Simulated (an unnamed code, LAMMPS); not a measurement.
**Molecular dynamics of glassy 57SiO2-27Al2O3-16BaO (mol %) (149 atoms)**

How do the atoms of glassy 57SiO2-27Al2O3-16BaO (mol %) (149 atoms) move, and what local order do they keep?

Program: the unnamed code. Level of theory: Kohn-Sham DFT, PBE, PAW (set soft_2), plane waves. Results are calculated unless marked as measured.

## Step 1: Starting point

The cell holds 149 atoms: 25 Si, 24 Al, 7 Ba and 93 O. Its edges and angles: a = 12.759 Å, b = 12.759 Å, c = 12.759 Å, α = 90.0°, β = 90.0°, γ = 90.0°. 149 atoms (25 Si, 24 Al, 7 Ba, 93 O) placed at random at 3.04 g/cm³, melted at 4000 K for 10 ps at fixed volume with the Morse and Coulomb pair potential with partial charges (Pedone, Malavasi, Menziani, Cormack and Segre, J. Phys. Chem. B 110, 11780 (2006)). Quenched from 4000 K to 300 K at 25 K/ps and fixed volume, held 5 ps.

What the set-up can't give: The quench rate of 25 K/ps is orders of magnitude faster than experiment, which tends to freeze in extra defects. The network of bonds at the start is that of the classical potential that made the cell. Sampling is at Γ alone, for a cell whose shortest periodic width is 13 Å. The levels lack spin–orbit coupling, which is large for the heavy elements here.

## Step 2: How the cell was made

A classical potential supplies the starting structure, since it reaches far longer times than DFT.

This step: classical MD, Morse and Coulomb pair potential with partial charges (Pedone, Malavasi, Menziani, Cormack and Segre, J. Phys. Chem. B 110, 11780 (2006)) (LAMMPS 22 Jul 2025 - Update 4).

in.lmp

```
# melt-quench of Si25Al24Ba7O93
units metal
atom_style charge
boundary p p p
region box block 0 12.7591 0 12.7591 0 12.7591
create_box 4 box
mass 1 28.0850   # Si
mass 2 26.9815   # Al
mass 3 137.3270   # Ba
mass 4 15.9990   # O
create_atoms 1 random 25 254758 NULL overlap 1.5 maxtry 2000
create_atoms 2 random 24 254765 NULL overlap 1.5 maxtry 2000
create_atoms 3 random 7 254772 NULL overlap 1.5 maxtry 2000
create_atoms 4 random 93 254779 NULL overlap 1.5 maxtry 2000
pair_style hybrid/overlay pedone 5.5 coul/long 8.0
pair_coeff * * coul/long
pair_coeff 1 4 pedone 0.340554 2.006700 2.100000 1   # Si-O
pair_coeff 2 4 pedone 0.361581 1.900442 2.164818 0.9   # Al-O
pair_coeff 3 4 pedone 0.065011 1.547596 3.393410 5   # Ba-O
pair_coeff 4 4 pedone 0.042395 1.379316 3.618701 22   # O-O
set type 1 charge 2.4
set type 2 charge 1.8
set type 3 charge 1.2
set type 4 charge -1.2
kspace_style pppm 1.0e-4
neigh_modify delay 0 every 1 check yes
thermo_style custom step time temp pe press density
thermo_modify norm yes
timestep 0.002
thermo 100
min_style cg
minimize 1e-4 1e-4 200 2000
reset_timestep 0
velocity all create 4000 254759 mom yes dist gaussian
# [... 11 lines left out ...]
fix md all nvt temp 4000 300 0.2
run 74000 post no
unfix md
thermo 1250
fix md all nvt temp 300 300 0.2
run 2500 post no
unfix md
write_dump all custom glass.dump id type xs ys zs modify sort id
```

Started as:

```console
lmp -in in.lmp -log none -nocite
```

Numbers of over 12 decimals in the logs are rounded to 6 here.

Log:

```text
LAMMPS (22 Jul 2025 - Update 4)
Created orthogonal box = (0 0 0) to (12.7591 12.7591 12.7591)
Created 25 atoms
Created 24 atoms
Created 7 atoms
Created 93 atoms
PPPM initialization ...
  G vector (1/distance) = 0.38838265
  grid = 15 15 15
  estimated relative force accuracy = 4.2161749e-05
   Step          Time           Temp          PotEng         Press         Density
         0   0              0              0.28720872     679301.66      3.0369956
        90   0.18           0             -14.812992     -8023.3274      3.0369956
90 steps with 149 atoms
Minimization stats:
  Stopping criterion = energy tolerance
[... 17 lines left out ...]
[... 1 line left out ...]
5000 steps with 149 atoms
   Step          Time           Temp          PotEng         Press         Density
[... 11 lines left out ...]
     80000   160            287.50934     -14.989959     -37586.493      3.0369956
74000 steps with 149 atoms
   Step          Time           Temp          PotEng         Press         Density
     80000   160            287.50934     -14.989959     -37586.493      3.0369956
     81250   162.5          296.66062     -14.98817      -35966.84       3.0369956
     82500   165            307.18107     -14.989469     -32809.911      3.0369956
2500 steps with 149 atoms
```

## Step 3: Dynamics at 900 K

A Nosé–Hoover thermostat steers the temperature while disturbing the dynamics little. The time step is 1.0 fs.

input.yaml

```yaml
crystal:
  lattice:
    - [12.7591, 0.0, 0.0]
    - [0.0, 12.7591, 0.0]
    - [0.0, 0.0, 12.7591]
  atoms:
    - { symbol: Si, position: [0.40445, 0.16267, 0.43827] }
    - { symbol: Si, position: [0.801, 0.14828, 0.72895] }
    - { symbol: Si, position: [0.16423, 0.42629, 0.32439] }
    - { symbol: Si, position: [0.27396, 0.09871, 0.99365] }
    - { symbol: Si, position: [0.89707, 0.41423, 0.58932] }
    - { symbol: Si, position: [0.45559, 0.5258, 0.01046] }
    - { symbol: Si, position: [0.67217, 0.58575, 0.66039] }
    - { symbol: Si, position: [0.01274, 0.56109, 0.19372] }
    - { symbol: Si, position: [0.76419, 0.5558, 0.21558] }
    - { symbol: Si, position: [0.87214, 0.73477, 0.71927] }
    - { symbol: Si, position: [0.0909, 0.28665, 0.52109] }
    - { symbol: Si, position: [0.88958, 0.80232, 0.40472] }
    - { symbol: Si, position: [0.39511, 0.7581, 0.95095] }
    - { symbol: Si, position: [0.0498, 0.46776, 0.95364] }
    - { symbol: Si, position: [0.6683, 0.97556, 0.84433] }
    - { symbol: Si, position: [0.62765, 0.07877, 0.46338] }
    - { symbol: Si, position: [0.63584, 0.54577, 0.42865] }
    - { symbol: Si, position: [0.30246, 0.08771, 0.23723] }
    - { symbol: Si, position: [0.49049, 0.24325, 0.71856] }
    - { symbol: Si, position: [0.89934, 0.199, 0.08668] }
    - { symbol: Si, position: [0.01759, 0.17677, 0.85694] }
    - { symbol: Si, position: [0.08206, 0.6187, 0.75914] }
    - { symbol: Si, position: [0.09677, 0.9912, 0.72777] }
    - { symbol: Si, position: [0.25425, 0.89139, 0.37064] }
    - { symbol: Si, position: [0.74037, 0.38458, 0.05051] }
    - { symbol: Al, position: [0.27124, 0.3589, 0.92237] }
    - { symbol: Al, position: [0.1731, 0.82108, 0.86839] }
    - { symbol: Al, position: [0.28051, 0.48651, 0.69695] }
    - { symbol: Al, position: [0.01725, 0.59638, 0.4716] }
    - { symbol: Al, position: [0.4509, 0.39226, 0.52221] }
    - { symbol: Al, position: [0.79444, 0.98674, 0.04755] }
    - { symbol: Al, position: [0.92954, 0.84203, 0.94472] }
    [... 111 atom lines left out ...]
    - { symbol: O, position: [0.97363, 0.66298, 0.69367] }
    - { symbol: O, position: [0.82088, 0.83797, 0.64011] }
    - { symbol: O, position: [0.16028, 0.04919, 0.00211] }
    - { symbol: O, position: [0.07526, 0.50564, 0.28916] }
    - { symbol: O, position: [0.34753, 0.83986, 0.43112] }
    - { symbol: O, position: [0.57071, 0.01037, 0.91233] }
kpoints:
  mp_grid: { grid: [1, 1, 1] }
hamiltonian:
  xc: pbe
scf:
  occupations: { method: fermi_dirac, width: 0.078 }
output:
  forces: true
  stress: true
md:
  timestep: 1.0
  n_steps: 84
  ensemble: nvt_nose_hoover
  temperature: 900
  initial_velocities: maxwell_boltzmann
  seed: 4107
```

Started as:

```console
dft run input.yaml --threads 4 --pin off --max-ram 8192MiB --backend cpu --events-out ev --progress --plain --runs-dir out
```

Log:

```text
Warning: md: disabling space-group detection — thermal motion breaks the input geometry's symmetry, so no spatial operation reduces the k-mesh or symmetrises the density; time reversal is kept, so that k and −k are solved as one point where they differ and the mesh holds both, and exact exchange and, on two spinor components, a DFT+U term hold to it where the run has them: [...]
Warning: output.stress: scf.convergence.dr2_threshold = 1e-7 eV (the SCF's general default) is looser than the 1.08e-8 eV advised for a printed stress (1e-10 eV for each atom of the cell: 149, of which 108 are counted). What an SCF threshold leaves in a stress goes as its square root, and in the free energy as the threshold itself, and one threshold admits the most on a small cell: [...]
Engine: dft, aarch64-unknown-linux-gnu
Pseudopotentials: kind: paw
Pseudopotential: Si, paw, valence charge 4, recommended cutoff 420 eV (normal), Si.paw
Pseudopotential: Al, paw, valence charge 3, recommended cutoff 420 eV (normal), Al.paw
Pseudopotential: Ba, paw, valence charge 10, recommended cutoff 420 eV (normal), Ba.paw
Pseudopotential: O, paw, valence charge 6, recommended cutoff 420 eV (normal), O.paw
[... 5 lines on functional and potentials left out ...]
Crystal: 149 atoms, lattice volume = 2077.113 Å³
Basis set: ecut = 420 eV, 40651 PW (Γ), exchange–correlation on 180×180×180 points (8 copies of the dense FFT grid, shifted against one another)
Bands: 549, of which v1, the nominal top of the filled ones, is band 400 counted from 1 (399 counted from 0)
Symmetry: 1 space group operations
k-points: 1
[... 9 lines on functional and potentials left out ...]
Initial density: superposition of atomic densities (neutral atoms: chi_scale 0, normalization atom), corrected by the library's trained network
Initial wavefunctions: pseudopotential atomic-orbital guess
Functional: x = pbe(κ = 0.804, μ = 0.219515), c = pbe(β = 0.066725)
SCF iter   1: F=—  HF=-123391.476856 eV  |F-HF|=—  |Δ(HF+E_count)|=         —  Δρ=2.09e-3  dr2=1.56e-1  ethr=1.77e-3  ⟨swp⟩=6.0  Hψ=2622  notcnv=0  defer=113
preconditioner: auto → Resta (q_TF=auto, 2.327 Å⁻¹)  ε∞=3.4  [insulator: Δε(μ)=3.122 eV  Ē_g=14.826 eV  σ=0.078 eV  W_gap=1.00  n_scr=460 (ndim 8)  ℏωp=22.8 eV  f_vac=0.108  D(μ)=0.00/eV (n_scr^D=0)  ε∞_Penn≈3.4]
SCF iter   2: F=—  HF=-123391.476383 eV  |F-HF|=—  |Δ(HF+E_count)|=   4.72e-4  Δρ=1.15e-3  dr2=4.34e-2  ethr=1.95e-5  ⟨swp⟩=2.0  Hψ=881  notcnv=0  defer=113
SCF iter   3: F=—  HF=-123391.477374 eV  |F-HF|=—  |Δ(HF+E_count)|=   9.91e-4  Δρ=5.98e-4  dr2=1.21e-2  ethr=5.43e-6  ⟨swp⟩=2.0  Hψ=719  notcnv=0  defer=113
SCF iter   4: F=—  HF=-123391.475814 eV  |F-HF|=—  |Δ(HF+E_count)|=   1.56e-3  Δρ=1.82e-4  dr2=8.82e-4  ethr=1.51e-6  ⟨swp⟩=2.0  Hψ=720  notcnv=0  defer=113
SCF iter   5: F=—  HF=-123391.475940 eV  |F-HF|=—  |Δ(HF+E_count)|=   1.26e-4  Δρ=1.24e-4  dr2=2.71e-4  ethr=1.10e-7  ⟨swp⟩=2.0  Hψ=798  notcnv=0  defer=113
SCF iter   6: F=—  HF=-123391.475917 eV  |F-HF|=—  |Δ(HF+E_count)|=   2.27e-5  Δρ=3.56e-5  dr2=2.73e-5  ethr=3.38e-8  ⟨swp⟩=2.0  Hψ=798  notcnv=0  defer=113
SCF iter   7: F=—  HF=-123391.476233 eV  |F-HF|=—  |Δ(HF+E_count)|=   3.17e-4  Δρ=1.33e-5  dr2=4.09e-6  ethr=3.41e-9  ⟨swp⟩=3.0  Hψ=941  notcnv=0  defer=142
SCF iter   8: F=—  HF=-123391.476236 eV  |F-HF|=—  |Δ(HF+E_count)|=   2.87e-6  Δρ=1.01e-5  dr2=1.77e-6  ethr=5.11e-10  ⟨swp⟩=2.0  Hψ=787  notcnv=0  defer=142
SCF iter   9: F=-123391.476236 eV  HF=-123391.476236 eV  |F-HF|=4.23e-8  |Δ(HF+E_count)|=   8.07e-8  Δρ=2.11e-6  dr2=9.65e-8  ethr=1.25e-11  ⟨swp⟩=3.0  Hψ=1893  notcnv=0
SCF 1 converged in 9 iterations: F = -123391.476236 eV  dr2 = 9.65e-8
  greatest PAW one-centre occupation: 0.955 electrons in one spin orbital (limit 2), on the Ba atom at site 53 (counted from 0), in its partial waves of l = 0
md step     0: t =     0.00 fs  T =   900.0 K  F+E_penalty+E_count = -123391.47623618 eV  E_kin = 17.217432 eV  conserved = -123374.25880432 eV  P_inst = 4.7722 GPa  (9 SCF iters)
[... from here on, the SCF cycles and remarks between the steps are left out ...]
md step     1: t =     1.00 fs  T =   906.9 K  F+E_penalty+E_count = -123391.61153964 eV  E_kin = 17.350360 eV  conserved = -123374.26117667 eV  P_inst = 4.6940 GPa  (9 SCF iters)
md step     2: t =     2.00 fs  T =   907.7 K  F+E_penalty+E_count = -123391.62831168 eV  E_kin = 17.365629 eV  conserved = -123374.26265165 eV  P_inst = 4.5705 GPa  (9 SCF iters)
md step     3: t =     3.00 fs  T =   901.2 K  F+E_penalty+E_count = -123391.50257201 eV  E_kin = 17.239677 eV  conserved = -123374.26281151 eV  P_inst = 4.4065 GPa  (9 SCF iters)
md step     4: t =     4.00 fs  T =   887.0 K  F+E_penalty+E_count = -123391.23073904 eV  E_kin = 16.969078 eV  conserved = -123374.26152349 eV  P_inst = 4.2057 GPa  (9 SCF iters)
md step     5: t =     5.00 fs  T =   866.3 K  F+E_penalty+E_count = -123390.83167728 eV  E_kin = 16.572568 eV  conserved = -123374.25897044 eV  P_inst = 3.9706 GPa  (5 SCF iters)
md step     6: t =     6.00 fs  T =   841.0 K  F+E_penalty+E_count = -123390.34387108 eV  E_kin = 16.088262 eV  conserved = -123374.25559282 eV  P_inst = 3.7025 GPa  (4 SCF iters)
[...]
md step    11: t =    11.00 fs  T =   734.9 K  F+E_penalty+E_count = -123388.29910071 eV  E_kin = 14.058418 eV  conserved = -123374.24576247 eV  P_inst = 1.9362 GPa  (4 SCF iters)
md step    12: t =    12.00 fs  T =   728.7 K  F+E_penalty+E_count = -123388.17949389 eV  E_kin = 13.939741 eV  conserved = -123374.24715016 eV  P_inst = 1.5310 GPa  (4 SCF iters)
md step    13: t =    13.00 fs  T =   726.9 K  F+E_penalty+E_count = -123388.14471071 eV  E_kin = 13.905790 eV  conserved = -123374.24915571 eV  P_inst = 1.1274 GPa  (4 SCF iters)
md step    14: t =    14.00 fs  T =   727.9 K  F+E_penalty+E_count = -123388.16177767 eV  E_kin = 13.924148 eV  conserved = -123374.25123917 eV  P_inst = 0.7349 GPa  (4 SCF iters)
md step    15: t =    15.00 fs  T =   729.8 K  F+E_penalty+E_count = -123388.19621922 eV  E_kin = 13.960798 eV  conserved = -123374.25295024 eV  P_inst = 0.3620 GPa  (4 SCF iters)
md step    16: t =    16.00 fs  T =   731.1 K  F+E_penalty+E_count = -123388.21915921 eV  E_kin = 13.987137 eV  conserved = -123374.25401499 eV  P_inst = 0.0154 GPa  (4 SCF iters)
md step    17: t =    17.00 fs  T =   731.0 K  F+E_penalty+E_count = -123388.21167254 eV  E_kin = 13.984301 eV  conserved = -123374.25436430 eV  P_inst = -0.3008 GPa  (4 SCF iters)
md step    18: t =    18.00 fs  T =   728.9 K  F+E_penalty+E_count = -123388.16600745 eV  E_kin = 13.944432 eV  conserved = -123374.25409341 eV  P_inst = -0.5848 GPa  (3 SCF iters)
md step    19: t =    19.00 fs  T =   725.0 K  F+E_penalty+E_count = -123388.08432920 eV  E_kin = 13.869514 eV  conserved = -123374.25337583 eV  P_inst = -0.8369 GPa  (4 SCF iters)
md step    20: t =    20.00 fs  T =   719.7 K  F+E_penalty+E_count = -123387.97612324 eV  E_kin = 13.768843 eV  conserved = -123374.25239503 eV  P_inst = -1.0592 GPa  (9 SCF iters)
md step    21: t =    21.00 fs  T =   713.8 K  F+E_penalty+E_count = -123387.85527332 eV  E_kin = 13.656134 eV  conserved = -123374.25131960 eV  P_inst = -1.2550 GPa  (4 SCF iters)
md step    22: t =    22.00 fs  T =   708.1 K  F+E_penalty+E_count = -123387.73727797 eV  E_kin = 13.546728 eV  conserved = -123374.25031485 eV  P_inst = -1.4278 GPa  (4 SCF iters)
md step    23: t =    23.00 fs  T =   703.3 K  F+E_penalty+E_count = -123387.63652227 eV  E_kin = 13.454849 eV  conserved = -123374.24955959 eV  P_inst = -1.5816 GPa  (4 SCF iters)
[...]
md step    77: t =    77.00 fs  T =   879.3 K  F+E_penalty+E_count = -123389.70416957 eV  E_kin = 16.820993 eV  conserved = -123374.25351496 eV  P_inst = 0.8526 GPa  (4 SCF iters)
md step    78: t =    78.00 fs  T =   881.9 K  F+E_penalty+E_count = -123389.72113032 eV  E_kin = 16.872018 eV  conserved = -123374.25304398 eV  P_inst = 0.7515 GPa  (4 SCF iters)
md step    79: t =    79.00 fs  T =   882.2 K  F+E_penalty+E_count = -123389.69249488 eV  E_kin = 16.877301 eV  conserved = -123374.25250299 eV  P_inst = 0.6478 GPa  (3 SCF iters)
md step    80: t =    80.00 fs  T =   880.5 K  F+E_penalty+E_count = -123389.62546893 eV  E_kin = 16.843814 eV  conserved = -123374.25203003 eV  P_inst = 0.5435 GPa  (9 SCF iters)
md step    81: t =    81.00 fs  T =   877.0 K  F+E_penalty+E_count = -123389.52657810 eV  E_kin = 16.777981 eV  conserved = -123374.25165543 eV  P_inst = 0.4403 GPa  (4 SCF iters)
md step    82: t =    82.00 fs  T =   872.2 K  F+E_penalty+E_count = -123389.40106936 eV  E_kin = 16.685053 eV  conserved = -123374.25132197 eV  P_inst = 0.3394 GPa  (4 SCF iters)
md step    83: t =    83.00 fs  T =   866.1 K  F+E_penalty+E_count = -123389.25370539 eV  E_kin = 16.569858 eV  conserved = -123374.25092803 eV  P_inst = 0.2417 GPa  (4 SCF iters)
md step    84: t =    84.00 fs  T =   859.3 K  F+E_penalty+E_count = -123389.09018298 eV  E_kin = 16.438150 eV  conserved = -123374.25039638 eV  P_inst = 0.1478 GPa  (9 SCF iters)
SCF converged after 9 iterations
Free energy (F): -123389.090183 eV
Harris-Foulkes:  -123389.090183 eV  (|F-HF|=1.46e-8)
Internal energy: -123389.090183 eV  (E = F + TS)
E sigma→0 (E₀):  -123389.090183 eV
Entropy (-TS):   -0.000000 eV (-0.000 meV/atom)
Fermi energy:    5.999791 eV
--- Per-component energies (eV) ---
  E_band       = -2744.139585
  E_kinetic    = 19410.011415
  E_local      = -48565.552178  (includes V_loc(G=0)·N_el)
  E_nonlocal   = 5687.561294
  E_hartree    = 18090.582174
  E_xc         = -10442.507874
  E_vxc        = -11661.491205  (∫ρ·V_xc dr)
  E_paw        = -75382.691625  (= ΣΔE_a)
  E_vpaw       = -3796.064632  (= ΣTr[D̂ρ^β])
  E_aug_tail   = 0.234335  (compensation charges beyond the density's cutoff)
  E_ewald      = -32186.727722
  E_smearing   = -0.000000  (= −TS)
  E_closure    = 0.000000  (closes the sum)
  Σ components = -123389.090183   (vs F -123389.090183, Δ=0.00e0)
--- Forces (eV/Å), atoms counted from 1 ---
  atom   1  Si    -2.59421588     0.95305028     1.42973074
  atom   2  Si    -0.31732665     3.20417023     0.83173275
  atom   3  Si     3.41907557    -1.07234485     0.61042848
  atom   4  Si    -1.30257918    -0.27477986    -0.73140751
  atom   5  Si    -1.56640372    -0.51055575     0.62267189
  atom   6  Si     1.58519311    -0.97444780     1.12249384
  atom   7  Si     2.50369598     0.74475267    -2.12158830
  atom   8  Si    -1.33054850     2.55785987    -0.55263450
  atom   9  Si     0.71959822     1.63312336    -1.61566439
  atom  10  Si    -1.05754622     0.04663266     1.17338904
  atom  11  Si    -2.79029888     0.35367440    -3.23421309
  atom  12  Si    -0.36927615    -2.61798011    -0.59843571
  atom  13  Si     0.54961207     0.77162026    -0.62100801
  atom  14  Si    -1.00630709    -0.79035461    -2.24823896
[...]
atom 148  O     -1.90953921     1.29966081    -0.84831514
  atom 149  O      1.39040401     0.08983385     0.48394923
  max |Σ_I F_I| component: 9.71e-5 eV/Å
--- Stress (GPa, compression-positive) ---
       -2.717141      -1.409665       0.034950
       -1.409661       2.058847      -0.450975
        0.034954      -0.450975      -1.451309
  P = ⅓ Tr σ = -0.7032 GPa (-7.032 kbar)
--- MD trajectory: 84 steps, t = 0.0 → 84.0 fs ---
  final state: T = 859.3 K   F+E_penalty+E_count = -123389.09018298 eV   E_kin = 16.438150 eV
  conserved energy: peak-to-peak 1.736e-2 eV (1.165e-4 eV/atom) over 84.0 fs
```

The job ended after 26 min (4 threads of Arm Neoverse V2, shared host; peak memory 3.5 GiB).

The column dr2 measures how far the density is from self-consistency, as an energy; F and HF (Harris–Foulkes) agree once it is small.

The program notes that the SCF threshold is loose for the stress and it switched symmetry off.

The trajectory, sampled:

```tsv
time (fs)	T (K)	potential (meV/atom)	conserved (meV/atom)
0.0	900	0.0	0.00
6.0	841	7.6	0.02
11.0	735	21.3	0.09
17.0	731	21.9	0.03
22.0	708	25.1	0.06
28.0	699	26.7	0.04
34.0	677	30.1	0.07
39.0	700	27.7	0.07
45.0	769	19.6	0.04
50.0	788	18.0	0.06
56.0	805	16.9	0.06
62.0	830	15.0	0.04
67.0	811	18.5	0.07
73.0	844	15.6	0.05
78.0	882	11.8	0.04
84.0	859	16.0	0.06
```

Mean square displacement from the first frame to the last: Si 0.049 Å², Al 0.084 Å², Ba 0.078 Å², O 0.12 Å².

Mean square displacement against time lag:

```tsv
time lag (fs)	Al (Å²)	Ba (Å²)	O (Å²)	Si (Å²)
1.0	7.3e-5	1.5e-5	1.2e-4	6.9e-5
4.0	0.00114	2.4e-4	0.00189	0.00109
6.0	0.00252	5.4e-4	0.00417	0.00238
9.0	0.00544	0.00121	0.00899	0.00506
12.0	0.00921	0.00213	0.0151	0.00839
16.0	0.0152	0.00375	0.0244	0.0133
18.0	0.0184	0.00471	0.0293	0.0158
21.0	0.0234	0.00636	0.0366	0.0194
24.0	0.0283	0.00822	0.0439	0.0228
26.0	0.0316	0.00958	0.0485	0.0248
30.0	0.0378	0.0126	0.0575	0.0283
33.0	0.0422	0.0150	0.0639	0.0304
36.0	0.0462	0.0177	0.0701	0.0322
38.0	0.0488	0.0195	0.0740	0.0332
42.0	0.0534	0.0235	0.0812	0.0351
```

Over the second half of 84 fs the temperature averages 820 K, rising from about 772 to 874 K (means over the first and last quarter of that half). The conserved energy stays within 0.12 meV/atom, peak to peak. From first frame to last O has the largest mean square displacement, 0.12 Å² at the end; the farthest move is 0.74 Å. The count of bonds goes from 249 in the first frame to 251 in the last, by one set of cutoffs: 5 pairs passed out of them and 7 came within. The run spans 0.08 ps, too short for its means to be equilibrium values.

(Continued in part 2 of 2.)

[Logs are printed without paths, hosts, clocks, repeated set-up lines and the standing remarks that a program may print on its own settings, such as how far it seeks lower states.]

[Hosts, paths, dates, database ids (printed as entryN), source tags and the programs' standing remarks are cut or masked in the printed files.]
